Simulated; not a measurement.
# V_Sr-H in SrO (Fm-3m), charge 0

Wanted: the geometry of V_Sr-H at charge 0 in SrO (Fm-3m), and the states that it brings. We take a cell of 54 host atoms with 1 Sr taken out and 1 H put in.

Calculated with an electronic-structure code; plane-wave PAW DFT, r2SCAN; relaxation and single points of a defect supercell.

### Step 1. The structure

The cell holds 54 atoms: 26 Sr, 27 O and 1 H. Cell: a = 10.947 Å, b = 10.947 Å, c = 10.947 Å, α = 60.0°, β = 60.0°, γ = 60.0°. It derives from SrO (space group Fm-3m). Nearest the centre at fractional (0.500, 0.500, 0.500): H54 at 1.58 Å, O29 at 2.58 Å, O47 at 2.58 Å, O45 at 2.58 Å, O35 at 2.58 Å, O51 at 2.58 Å, O33 at 2.58 Å, Sr11 at 3.65 Å.

As a file:

```xyz
54
Lattice="0.0000 7.7404 7.7404 7.7404 0.0000 7.7404 7.7404 7.7404 0.0000" Properties=species:S:1:pos:R:3 pbc="T T T"
Sr    2.5801    2.5801    2.5801
O     0.0000    0.0000    0.0000
Sr    5.1603    5.1603    2.5801
O     2.5801    2.5801    0.0000
Sr    7.7404    7.7404    2.5801
O     5.1603    5.1603    0.0000
Sr    5.1603    2.5801    5.1603
O     2.5801    0.0000    2.5801
Sr    7.7404    5.1603    5.1603
O     5.1603    2.5801    2.5801
Sr   10.3205    7.7404    5.1603
O     7.7404    5.1603    2.5801
Sr    7.7404    2.5801    7.7404
O     5.1603    0.0000    5.1603
Sr   10.3205    5.1603    7.7404
O     7.7404    2.5801    5.1603
Sr   12.9007    7.7404    7.7404
O    10.3205    5.1603    5.1603
Sr    2.5801    5.1603    5.1603
O     0.0000    2.5801    2.5801
Sr    5.1603    7.7404    5.1603
O     2.5801    5.1603    2.5801
Sr    7.7404   10.3205    5.1603
O     5.1603    7.7404    2.5801
Sr    5.1603    5.1603    7.7404
O     2.5801    2.5801    5.1603
O     5.1603    5.1603    5.1603
Sr   10.3205   10.3205    7.7404
O     7.7404    7.7404    5.1603
Sr    7.7404    5.1603   10.3205
O     5.1603    2.5801    7.7404
Sr   10.3205    7.7404   10.3205
O     7.7404    5.1603    7.7404
Sr   12.9007   10.3205   10.3205
O    10.3205    7.7404    7.7404
Sr    2.5801    7.7404    7.7404
O     0.0000    5.1603    5.1603
Sr    5.1603   10.3205    7.7404
O     2.5801    7.7404    5.1603
Sr    7.7404   12.9007    7.7404
O     5.1603   10.3205    5.1603
Sr    5.1603    7.7404   10.3205
O     2.5801    5.1603    7.7404
Sr    7.7404   10.3205   10.3205
O     5.1603    7.7404    7.7404
Sr   10.3205   12.9007   10.3205
O     7.7404   10.3205    7.7404
Sr    7.7404    7.7404   12.9007
O     5.1603    5.1603   10.3205
Sr   10.3205   10.3205   12.9007
O     7.7404    7.7404   10.3205
Sr   12.9007   12.9007   12.9007
O    10.3205   10.3205   10.3205
H     7.7404    9.3220    7.7404
```

Known beforehand: the electronic dielectric constant, 3.86, and the static one, 21.43, computed on the host (DFPT, PBEsol, on the r2SCAN cell), and a cell off the functional's own equilibrium shifts the ionic part.

The cell's shortest repeat is 10.9 Å.

Spin is on, and the cell's moment is fixed at 1 μB.

### Step 2. Geometry, r2SCAN

Each atom starts 0.05 Å or so off its site in a random direction: a symmetric start keeps its symmetry, and would miss off-centre moves and Jahn–Teller distortions. Forces are taken at one point at (¼, ¼, ¼). The electron count is odd, so at least one spin is unpaired; this run locks the moment at 1 μB.

q0_M1.relax/input.yaml

```yaml
crystal:
  lattice:
    - [0.0, 2.58013597, 2.58013597]
    - [2.58013597, 0.0, 2.58013597]
    - [2.58013597, 2.58013597, 0.0]
  atoms:
    - { symbol: Sr, position: [0.5, 0.5, 0.5] }
    - { symbol: O, position: [0.0, 0.0, 0.0] }
  supercell: [3, 3, 3]
  defects:
    - { vacancy: 26 }
    - { interstitial: { symbol: H, position: [0.602162, 0.397838, 0.602162] } }
basis:
  ecutwfc: 500
  xc_grid: 2
hamiltonian:
  xc: r2scan
  pseudopotentials: { kind: paw, paw: { folder: soft_1 } }
kpoints:
  mp_grid: { grid: [1, 1, 1], shift: [0.25, 0.25, 0.25] }
magnetization:
  spin_polarized: true
  initial_magnetization: 1
  spin_locking: { lock_magnetization: hard }
scf:
  occupations: { method: fixed }
  max_iter: 100
output:
  forces: true
  charged_corrections:
    epsilon: 3.86
    static_epsilon: 21.43
    defect_position: [0.5, 0.5, 0.5]
relax:
  f_tol: 0.02
  max_steps: 80
  random_displacement: { amplitude: 0.05, seed: 5208 }
checkpoint:
  write: "../q0_M1.relax.run"
  compress: false
  write_wavefunctions: true
  write_every: 100000
```

Started as:

```console
dft run input.yaml --threads 8 --pin off --max-ram 15073MiB --backend cpu --events-out ev --progress --plain --runs-dir out
```

Numbers of over 12 decimals in the logs are rounded to 6 here.

Log:

```text
[... repeated set-up lines and file paths are left out, and long positions are rounded to six places ...]
Warning: This run holds its total moment fixed (magnetization.spin_locking.lock_magnetization: hard) and mixes its density by anderson or broyden (scf.mixing.algorithm, typed or taken by auto). [...]
Engine: dft, aarch64-unknown-linux-gnu
Pseudopotentials: kind: paw
Pseudopotential: Sr, paw, valence charge 10, recommended cutoff 500 eV (meta_gga), soft_1/Sr.paw
Pseudopotential: O, paw, valence charge 6, recommended cutoff 500 eV (meta_gga), soft_1/O.paw
Pseudopotential: H, paw, valence charge 1, recommended cutoff 500 eV (meta_gga), soft_1/H.paw
Functional definition: r2SCAN
  parameter k0 = 0.174
  parameter k1 = 0.065
  parameter a1 = 4.9479
  exchange = r2scan_x(k0 = k0, k1 = k1, a1 = a1)
  correlation = r2scan_c
Crystal: 54 atoms, lattice volume = 927.516 Å³
Basis set: ecut = 500 eV, 23505 PW (Γ), exchange–correlation on 160×160×160 points (8 copies of the dense FFT grid, shifted against one another)
Bands: 266, of which v1, the nominal top of the filled ones, is band 212 counted from 1 (211 counted from 0)
Symmetry: 1 space group operations
k-points: 1
Non-local potential: Sr, projectors of the file, l = 0: 3, l = 1: 2, l = 2: 2
Non-local potential: O, projectors of the file, l = 0: 2, l = 1: 2, l = 2: 1
Non-local potential: H, projectors of the file, l = 0: 2, l = 1: 1
PAW form: soft (Blöchl's): semilocal exchange-correlation on the pseudo side does not see the compensation charge
PAW frozen core: Sr, regenerated for the run's functional (the file was generated under x = pbe(κ = 0.804, μ = 0.219515), c = pbe(β = 0.066725))
PAW frozen core: O, regenerated for the run's functional (the file was generated under x = pbe(κ = 0.804, μ = 0.219515), c = pbe(β = 0.066725))
PAW one-centre angular grid: Sr, 302 points (default); XC on 160 Gauss nodes
PAW one-centre angular grid: O, 302 points (default); XC on 160 Gauss nodes
PAW one-centre angular grid: H, 302 points (default); XC on 160 Gauss nodes
Initial density: superposition of atomic densities (chi_scale 0.1, normalization cell, long waves kept (reshape's long-wave potential 0.27 eV rms))
Starting moments: Σ|m| = 1 μB on 54 of 54 sites
Initial wavefunctions: pseudopotential atomic-orbital guess
Functional: x = r2scan, c = r2scan; τ floored in thin density (d = 2e-4 eV/Å³)
SCF iter   1: F=—  HF=-107888.449982 eV  |F-HF|=—  |Δ(HF+E_count)|=         —  Δρ=3.99e-2 (↑3.67e-2 ↓3.99e-2)  dr2=5.28e1  dr2_τ=5.18e-1  dr2_m=2.31e-1  M=1.000 μB ∫|m|=1.109 μB  β_m=1.20  ethr=3.10e-3  ⟨swp⟩=18.0  Hψ=3196  notcnv=0  defer=102
preconditioner: auto → Resta (q_TF=auto, 2.394 Å⁻¹)  ε∞=3.1  [insulator: Δε(μ)=0.146 eV  Ē_g=16.100 eV  n_scr=180 (ndim 8)  ℏωp=23.5 eV  f_vac=0.001  ε∞_Penn≈3.1]
[...]
SCF iter   5: F=—  HF=-107884.658701 eV  |F-HF|=—  |Δ(HF+E_count)|=   7.37e-1  Δρ=2.17e-2 (↑5.27e-3 ↓2.17e-2)  dr2=6.09e0  dr2_τ=1.39e-1  dr2_m=9.90e-1  M=1.000 μB ∫|m|=1.382 μB  β_m=1.20  ethr=1.46e-3  ⟨swp⟩=6.5  Hψ=1076  notcnv=0  defer=104  κ⁻¹=4.7e-3(r=4)
SCF iter   6: F=—  HF=-107884.717284 eV  |F-HF|=—  |Δ(HF+E_count)|=   5.86e-2  Δρ=1.51e-2 (↑3.61e-3 ↓1.51e-2)  dr2=3.24e0  dr2_τ=5.67e-2  dr2_m=4.55e-1  M=1.000 μB ∫|m|=1.302 μB  β_m=1.20  ethr=1.44e-3  ⟨swp⟩=2.0  Hψ=832  notcnv=0  defer=104  κ⁻¹=4.4e-3(r=5)
SCF iter   7: F=—  HF=-107884.655128 eV  |F-HF|=—  |Δ(HF+E_count)|=   6.22e-2  Δρ=9.70e-3 (↑1.92e-3 ↓9.70e-3)  dr2=1.43e0  dr2_τ=1.87e-2  dr2_m=1.86e-1  M=1.000 μB ∫|m|=1.277 μB  β_m=1.20  ethr=7.67e-4  ⟨swp⟩=4.0  Hψ=739  notcnv=0  defer=104  κ⁻¹=2.7e-3(r=6)
SCF iter   8: F=—  HF=-107884.606851 eV  |F-HF|=—  |Δ(HF+E_count)|=   4.83e-2  Δρ=7.33e-3 (↑1.63e-3 ↓7.33e-3)  dr2=8.91e-1  dr2_τ=1.06e-2  dr2_m=1.02e-1  M=1.000 μB ∫|m|=1.259 μB  β_m=1.20  ethr=3.37e-4  ⟨swp⟩=3.0  Hψ=574  notcnv=0  defer=105  κ⁻¹=5.9e-4(r=7)
SCF iter   9: F=—  HF=-107884.557706 eV  |F-HF|=—  |Δ(HF+E_count)|=   4.91e-2  Δρ=7.81e-3 (↑1.27e-3 ↓7.81e-3)  dr2=8.48e-1  dr2_τ=1.33e-2  dr2_m=1.24e-1  M=1.000 μB ∫|m|=1.259 μB  β_m=1.20  ethr=2.11e-4  ⟨swp⟩=4.5  Hψ=506  notcnv=0  defer=105  κ⁻¹=4.6e-4(r=8)
[...]
SCF iter  94: F=—  HF=-107884.570813 eV  |F-HF|=—  |Δ(HF+E_count)|=   1.83e-4  Δρ=4.36e-3 (↑5.01e-5 ↓4.36e-3)  dr2=2.70e-1  dr2_τ=3.81e-3  dr2_m=4.06e-2  M=1.000 μB ∫|m|=1.239 μB  β_m=1.20  ethr=1.77e-5  ⟨swp⟩=1.0  Hψ=432  notcnv=0  defer=102  κ⁻¹=2.6e-8(r=8)
SCF iter  95: F=—  HF=-107884.569991 eV  |F-HF|=—  |Δ(HF+E_count)|=   8.22e-4  Δρ=7.13e-3 (↑5.59e-5 ↓7.13e-3)  dr2=7.13e-1  dr2_τ=1.01e-2  dr2_m=1.08e-1  M=1.000 μB ∫|m|=1.255 μB  β_m=1.20  ethr=1.77e-5  ⟨swp⟩=1.0  Hψ=432  notcnv=0  defer=102  κ⁻¹=3.1e-8(r=8)
SCF iter  96: F=—  HF=-107884.569368 eV  |F-HF|=—  |Δ(HF+E_count)|=   6.23e-4  Δρ=4.17e-3 (↑2.26e-5 ↓4.17e-3)  dr2=2.45e-1  dr2_τ=3.47e-3  dr2_m=3.72e-2  M=1.000 μB ∫|m|=1.237 μB  β_m=1.20  ethr=1.77e-5  ⟨swp⟩=1.0  Hψ=432  notcnv=0  defer=102  κ⁻¹=4.1e-8(r=8)
SCF iter  97: F=—  HF=-107884.575002 eV  |F-HF|=—  |Δ(HF+E_count)|=   5.63e-3  Δρ=1.24e-2 (↑2.86e-5 ↓1.24e-2)  dr2=2.22e0  dr2_τ=3.10e-2  dr2_m=3.25e-1  M=1.000 μB ∫|m|=1.283 μB  β_m=1.20  ethr=1.77e-5  ⟨swp⟩=1.5  Hψ=433  notcnv=0  defer=102  κ⁻¹=1.5e-7(r=8)
SCF iter  98: F=—  HF=-107884.575131 eV  |F-HF|=—  |Δ(HF+E_count)|=   1.29e-4  Δρ=1.23e-2 (↑1.35e-5 ↓1.23e-2)  dr2=2.20e0  dr2_τ=3.07e-2  dr2_m=3.23e-1  M=1.000 μB ∫|m|=1.283 μB  β_m=1.20  ethr=1.77e-5  ⟨swp⟩=2.0  Hψ=974  notcnv=0  κ⁻¹=1.5e-7(r=8)
SCF iter  99: F=—  HF=-107884.570438 eV  |F-HF|=—  |Δ(HF+E_count)|=   4.69e-3  Δρ=3.94e-3 (↑1.65e-5 ↓3.94e-3)  dr2=2.04e-1  dr2_τ=3.03e-3  dr2_m=3.31e-2  M=1.000 μB ∫|m|=1.229 μB  β_m=1.20  ethr=1.77e-5  ⟨swp⟩=1.0  Hψ=972  notcnv=0  κ⁻¹=1.5e-7(r=8)
SCF iter 100: F=—  HF=-107884.570420 eV  |F-HF|=—  |Δ(HF+E_count)|=   1.81e-5  Δρ=4.93e-3 (↑1.45e-5 ↓4.93e-3)  dr2=3.27e-1  dr2_τ=4.79e-3  dr2_m=5.18e-2  M=1.000 μB ∫|m|=1.238 μB  β_m=1.20  ethr=1.77e-5  ⟨swp⟩=1.0  Hψ=972  notcnv=0  κ⁻¹=3.0e-8(r=8)
Error: did not converge after 100 iterations: dr2 = 3.27e-1 (threshold 1.00e-5), under the density mixer `broyden`, which `scf.mixing.algorithm: auto` chose by the deck's other keys (type `scf.mixing.algorithm: broyden` to keep it); [...]
```

Run time: 2.2 min. Hardware: 8 threads of Arm Neoverse V2, shared host; peak memory 3.2 GiB.

The column dr2 measures how far the density is from self-consistency, as an energy; F and HF (Harris–Foulkes) agree once it is small.

Residual by cycle:

cycle, log10 residual and a bar from the least value:
```
        1        1.7 ##############################
       10       -0.3 #####
       19       -0.5 ###
       28        0.5 ################
       37        0.1 ##########
       46       -0.7 
       55       -0.5 ####
       64       -0.7 #
       73       -0.2 ######
       82        0.6 ################
       91       -0.5 ###
      100       -0.5 ###
```

No converged result was reached; the numbers in the log don't describe the system.

After 100 cycles the residual stands at 0.33, against 1.0 at cycle 51 and a least value of 0.075. The cap of 100 cycles in the input ended the loop.

The program's message: “Error: did not converge after 100 iterations: dr2 = 3.27e-1 (threshold 1.00e-5), under the density mixer `broyden`, which `scf.mixing.algorithm: auto` chose by the deck's other keys (type `scf.mixing. …”

### Step 3. Geometry

Random displacements of about 0.05 Å break the site symmetry at the start, so that the relaxation can reach a distorted minimum if there is one. Forces are taken at one point at (¼, ¼, ¼). The electron count is odd, so at least one spin is unpaired; this run locks the moment at 1 μB.

The mend: a small smearing, so that levels that cross can share an electron.

q0_M1.relax_smeared/input.yaml, as its differences from q0_M1.relax/input.yaml of step 2:

```diff
@@ -25,3 +25,3 @@
 scf:
-  occupations: { method: fixed }
+  occupations: { method: fermi_dirac, width: 0.01 }
   max_iter: 100
@@ -38,3 +38,3 @@
 checkpoint:
-  write: "../q0_M1.relax.run"
+  write: "../q0_M1.relax_smeared.run"
   compress: false
```

Log:

```text
[...]
Crystal: 54 atoms, lattice volume = 927.516 Å³
Basis set: ecut = 500 eV, 23505 PW (Γ), exchange–correlation on 160×160×160 points (8 copies of the dense FFT grid, shifted against one another)
Bands: 266, of which v1, the nominal top of the filled ones, is band 212 counted from 1 (211 counted from 0)
Symmetry: 1 space group operations
k-points: 1
[...]
Starting moments: Σ|m| = 1 μB on 54 of 54 sites
[...]
SCF iter   1: F=—  HF=-107888.491110 eV  |F-HF|=—  |Δ(HF+E_count)|=         —  Δρ=4.01e-2 (↑3.68e-2 ↓4.01e-2)  dr2=5.31e1  dr2_τ=5.25e-1  dr2_m=2.31e-1  M=1.000 μB ∫|m|=1.100 μB  β_m=1.20  ethr=3.10e-3  ⟨swp⟩=11.0  Hψ=3206  notcnv=0  defer=29
[...]
SCF iter  25: F=-107884.581829 eV  HF=-107884.581829 eV  |F-HF|=5.26e-8  |Δ(HF+E_count)|=   1.19e-8  Δρ=2.19e-6 (↑5.38e-7 ↓2.19e-6)  dr2=7.46e-8  dr2_τ=1.19e-9  dr2_m=9.39e-9  M=1.000 μB ∫|m|=1.209 μB  ethr=2.38e-10  ⟨swp⟩=2.0  Hψ=784  notcnv=0
SCF 1 converged in 25 iterations: F = -107884.581829 eV  dr2 = 7.46e-8
[...]
relax step   1: F+E_penalty+E_count = -107884.58182913 eV  Δ(F+E_penalty+E_count) = +0.000e0 eV  max|allowed force component| = 2.054e0 eV/Å  Δτ_max = 0.0000 Å  (25 SCF iters, dr2 threshold 1.00e-5 eV, accepted)
[... the SCF cycles and remarks between the steps are left out from here to the last step ...]
relax step   2: F+E_penalty+E_count = -107885.60677251 eV  Δ(F+E_penalty+E_count) = -1.025e0 eV  max|allowed force component| = 1.098e0 eV/Å  Δτ_max = 0.1949 Å  (14 SCF iters, dr2 threshold 1.00e-4 eV, accepted)
relax step   3: F+E_penalty+E_count = -107885.82999256 eV  Δ(F+E_penalty+E_count) = -2.232e-1 eV  max|allowed force component| = 1.251e-1 eV/Å  Δτ_max = 0.0800 Å  (13 SCF iters, dr2 threshold 7.53e-5 eV, accepted)
relax step   4: F+E_penalty+E_count = -107885.84010935 eV  Δ(F+E_penalty+E_count) = -1.012e-2 eV  max|allowed force component| = 6.958e-2 eV/Å  Δτ_max = 0.0298 Å  (15 SCF iters, dr2 threshold 9.78e-7 eV, accepted)
relax step   5: F+E_penalty+E_count = -107885.84224986 eV  Δ(F+E_penalty+E_count) = -2.141e-3 eV  max|allowed force component| = 2.446e-2 eV/Å  Δτ_max = 0.0241 Å  (15 SCF iters, accepted)
relax step   6: F+E_penalty+E_count = -107885.84231414 eV  Δ(F+E_penalty+E_count) = -6.428e-5 eV  max|allowed force component| = 2.293e-2 eV/Å  Δτ_max = 0.0055 Å  (13 SCF iters, accepted)
SCF iter   1: F=—  HF=-107885.840505 eV  |F-HF|=—  |Δ(HF+E_count)|=         —  Δρ=1.33e-4 (↑8.72e-5 ↓1.33e-4)  dr2=3.87e-4  dr2_τ=6.19e-4  dr2_m=1.50e-5  M=1.000 μB ∫|m|=1.238 μB  β_m=1.20  ethr=1.85e-6  ⟨swp⟩=5.0  Hψ=1264  notcnv=0  defer=94
[...]
SCF iter  12: F=-107885.842557 eV  HF=-107885.842557 eV  |F-HF|=9.02e-10  |Δ(HF+E_count)|=   2.74e-9  Δρ=5.27e-7 (↑3.04e-7 ↓5.27e-7)  dr2=4.84e-9  dr2_τ=9.17e-11  dr2_m=4.23e-10  M=1.000 μB ∫|m|=1.238 μB  ethr=2.61e-12  ⟨swp⟩=3.0  Hψ=1077  notcnv=0
SCF 7 converged in 12 iterations: F = -107885.842557 eV  dr2 = 4.84e-9
relax step   7: F+E_penalty+E_count = -107885.84255747 eV  Δ(F+E_penalty+E_count) = -2.433e-4 eV  max|allowed force component| = 1.911e-3 eV/Å  Δτ_max = 0.0035 Å  (12 SCF iters, accepted)
NSCF: frozen V_eff on 1 k-points
the band table was solved once a step of the walk had ended and its energy, with any forces and stress, was formed, with the checks that follow a solve (2539 applications of the Hamiltonian). They found nothing against the state; [...]
iter 1 solved again at ethr=1.17e-12 eV; its pass at ethr=3.10e-3 eV (dr2=4.93e-9 eV) is discarded
[...]
SCF iter   2: F=-107885.842557 eV  HF=-107885.842557 eV  |F-HF|=8.59e-10  |Δ(HF+E_count)|=  2.62e-10  Δρ=2.53e-7 (↑2.30e-7 ↓2.53e-7)  dr2=1.48e-9  dr2_τ=3.51e-11  dr2_m=7.30e-11  M=1.000 μB ∫|m|=1.238 μB  ethr=1.16e-12  ⟨swp⟩=2.5  Hψ=938  notcnv=0
SCF 8 converged in 2 iterations: F = -107885.842557 eV  dr2 = 1.48e-9
[...]
SCF converged after 2 iterations
Stability not checked: this state was not tested for a lower state beside it, because the mixer in use, unlike msr1, does not test its closes by its own steps (another_mixer; see scf.mixing.algorithm and scf.lower_state_search)
Magnetization: 1.0000 μB (212.0000 up, 211.0000 down)
Absolute magnetization: 1.2364 μB (∫|ρ↑−ρ↓|, with the PAW one-centre terms)
[...]
Per-site moments (μB) at R_I (Å): [(-0.000246733, 1.062619), (0.146065, 1.041118), (-0.000303279, 1.063660), [... 51 left out ...]
Free energy (F): -107885.842557 eV
[...]
Internal energy: -107885.841359 eV  (E = F + TS)
E sigma→0 (E₀):  -107885.841958 eV
Entropy (-TS):   -0.001199 eV (-0.022 meV/atom)
Fermi energy:    7.169694 (↑ 9.295709, ↓ 7.169686) eV
[...]
--- Forces (eV/Å), atoms counted from 1 ---
  atom   1  Sr    -0.00020531    -0.00056849    -0.00017587
  atom   2  O     -0.00019023     0.00019723    -0.00001486
  [... 6 atoms left out ...]
  atom   9  Sr    -0.00003133    -0.00004725    -0.00040707
  [... 1 atom left out ...]
  atom  11  Sr     0.00022077     0.00005536     0.00134799
  [... 3 atoms left out ...]
  atom  15  Sr     0.00012698    -0.00011860    -0.00009287
  [... 13 atoms left out ...]
  atom  29  O     -0.00011696     0.00031530    -0.00005387
  [... 3 atoms left out ...]
  atom  33  O      0.00004977     0.00087033    -0.00017501
  [... 1 atom left out ...]
  atom  35  O     -0.00022067     0.00055608     0.00005194
  [... 9 atoms left out ...]
  atom  45  O      0.00118737    -0.00032581    -0.00051225
  [... 1 atom left out ...]
  atom  47  O     -0.00036362    -0.00063351    -0.00040729
  [... 3 atoms left out ...]
  atom  51  O      0.00041732    -0.00015981    -0.00113067
  [... 2 atoms left out ...]
  atom  54  H      0.00096057     0.00024420     0.00012320
  max |Σ_I F_I| component: 9.91e-3 eV/Å
--- Band table (eV) ---
[...]
--- Relaxed structure (7 steps of the walk, 7 accepted, 0 SCFs on fresh bases) ---
  F+E_penalty+E_count = -107885.84255747 eV   max|allowed force component| = 1.911e-3 eV/Å
  atoms:
    - { symbol: Sr, position: [0.167179, 0.166016, 0.166831] }
    - { symbol: O, position: [-0.004852, 0.005377, -0.005214] }
    [... 6 atoms left out ...]
    - { symbol: Sr, position: [0.175572, 0.501355, 0.498747] }
    [... 1 atom left out ...]
    - { symbol: Sr, position: [0.172494, 0.499310, 0.829381] }
    [... 3 atoms left out ...]
    - { symbol: Sr, position: [0.175800, 0.824696, 0.498896] }
    [... 13 atoms left out ...]
    - { symbol: O, position: [0.322238, 0.318946, 0.681222] }
    [... 3 atoms left out ...]
    - { symbol: O, position: [0.319940, 0.680598, 0.319577] }
    [... 1 atom left out ...]
    - { symbol: O, position: [0.322250, 0.678246, 0.681393] }
    [... 9 atoms left out ...]
    - { symbol: O, position: [0.681606, 0.318926, 0.321869] }
    [... 1 atom left out ...]
    - { symbol: O, position: [0.663577, 0.336963, 0.663215] }
    [... 3 atoms left out ...]
    - { symbol: O, position: [0.681780, 0.678250, 0.321882] }
    [... 2 atoms left out ...]
    - { symbol: H, position: [0.600928, 0.399494, 0.600517] }
```

Wall time 4.1 min (8 threads); peak memory 3.8 GiB; 32 min of CPU time.

Step by step:

```csv
step,energy less that of the first step (eV),largest force component (eV/Å)
1,0.0000,2.0544
2,-1.0249,1.0977
3,-1.2482,0.1251
4,-1.2583,0.0696
5,-1.2604,0.0245
6,-1.2605,0.0229
7,-1.2607,0.0019
```

The atoms that moved most (Å, from the sites as typed, ahead of the random displacement, the mean shift of all atoms taken out):

```
atom      dx      dy      dz  length
 O33   0.000  -0.209   0.000   0.209
 O51   0.000   0.030   0.203   0.205
 O35   0.202   0.029   0.000   0.205
 O45  -0.201   0.028   0.000   0.203
 O29   0.000   0.028  -0.201   0.203
Sr30   0.000   0.063  -0.077   0.099
Sr15  -0.077   0.063   0.000   0.099
Sr25   0.076   0.061   0.000   0.097
```

The largest force component ends at 0.0019 eV/Å, within the tolerance of 0.02 eV/Å. The energy fell by 1.26 eV, counted from the randomly displaced start.

Neighbours of the ideal centre at the end:

```csv
atom,distance (Å)
H54,1.559
O47,2.530
O29,2.778
O45,2.781
O35,2.784
O51,2.787
O33,2.790
Sr9,3.551
Sr15,3.552
Sr25,3.553
Sr30,3.554
Sr21,3.592
Sr11,3.595
Sr42,3.599
Sr32,3.601
```

Neighbours of the added atoms: H54: O47 0.97, Sr38 2.85, Sr23 2.85 Å.

[end of part 1 of 2]

[Logs are printed without paths, hosts, clocks, repeated set-up lines and the standing remarks that a program may print on its own settings, such as how far it seeks lower states.]

[Hosts, paths, dates, database ids (printed as entryN), source tags and the programs' standing remarks are cut or masked in the printed files.]

[A defect's name tells the site on which it was built; relaxed atoms can leave that site.]

[For some hosts the program warned that the k-mesh of the response run may be too coarse for force constants and the static dielectric constant; such warnings are not shown here.]
